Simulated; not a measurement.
# AlAu, mode at q = (0, -0.5, -0.5) of 46.7i cm⁻¹, pattern of space group no. 51: energy from the parent against largest atomic shift, fitted and tested on a withheld row

System: AlAu, mode at q = (0, -0.5, -0.5) of 46.7i cm⁻¹, pattern of space group no. 51, 2 Al and 2 Au in the cell. Cell as run: a = 3.147, b = 4.451, c = 4.451 Å, angles 90.0, 90.0, 90.0°, 4 atoms. From the study “AlAu (Pm-3m): a soft mode frozen in”.

Method: DFT LDA, scalar-relativistic, plane waves, norm-conserving pseudopotentials. Settings shared by all rows: cutoff 1034.03 eV, Methfessel-Paxton occupations, smearing width 0.15 eV. Each path keeps the symmetry of its pattern, so a lower phase may lie along a pattern not tried. Spin-orbit coupling is left out, which can matter for the heavy elements here. A phonon run warned that its eigensolver left some bands unconverged in a pass.

Computed values, one withheld:

| largest atomic shift (Å) | energy from the parent (meV/atom) |
| --- | --- |
| 0 | 0.00 |
| 0.04 | -0.69 |
| 0.08 | -2.43 |
| 0.14 | -5.10 |
| 0.22 | ? |
| 0.32 | 30.04 |

What energy from the parent should the row at largest atomic shift = 0.22 Å hold? Fit a suitable law to the other rows.

**Law.** Measured from the parent, where it is zero, the energy is expanded in even powers of the amplitude, as for a mode whose two signs are alike. In symbols, E = c2 u² + c4 u⁴ + c6 u⁶, with energy from the parent in meV/atom.

**Fit.** Least squares on 4 rows gives c2 = -441.471, c4 = 9739.83 and c6 = -25036.7.

| largest atomic shift (Å) | computed | fit | computed − fit |
| --- | --- | --- | --- |
| 0.04 | -0.69 | -0.682 | -0.008 |
| 0.08 | -2.43 | -2.433 | 0.003 |
| 0.14 | -5.10 | -5.100 | 0.000 |
| 0.32 | 30.04 | 30.040 | 0.000 |

The quadratic term is negative, so the parent is unstable along this mode; the fit's minimum lies at u = 0.158 Å, 5.34 meV/atom down.

**Prediction.** At largest atomic shift = 0.22 Å the law predicts -1.390 meV/atom. The computed value is -1.94 meV/atom, 0.550 below the prediction. The row lies between fitted rows, so this is an interpolation.

So the prediction fails: the law follows the fitted rows but not this one.

Measured cost of this study's runs, whether or not they are used above (LDA, AlAu, cutoff 1034 eV), all on 4 threads of Arm Neoverse V1, shared host:

| run | atoms | k-mesh | q-mesh | runs | wall time |
| --- | --- | --- | --- | --- | --- |
| SCF | 2 | 6×6×6 | – | 1 | 0.79 s |
| cell relaxation | 2 | 6×6×6 | – | 1 | 4.6 s |
| cell relaxation | 2 | 12×12×12 | – | 3 | 12 to 14 s each |
| DFPT phonons | 2 | 12×12×12 | – | 1 | 28 s |
| DFPT phonons | 2 | 12×12×12 | 4×4×4 | 1 | 7.3 min |
| SCF | 4 | 12×10×10 | – | 6 | 10 to 21 s each |

[Hosts, paths, dates, database ids (printed as entryN), source tags and the programs' standing remarks are cut or masked in the printed files.]
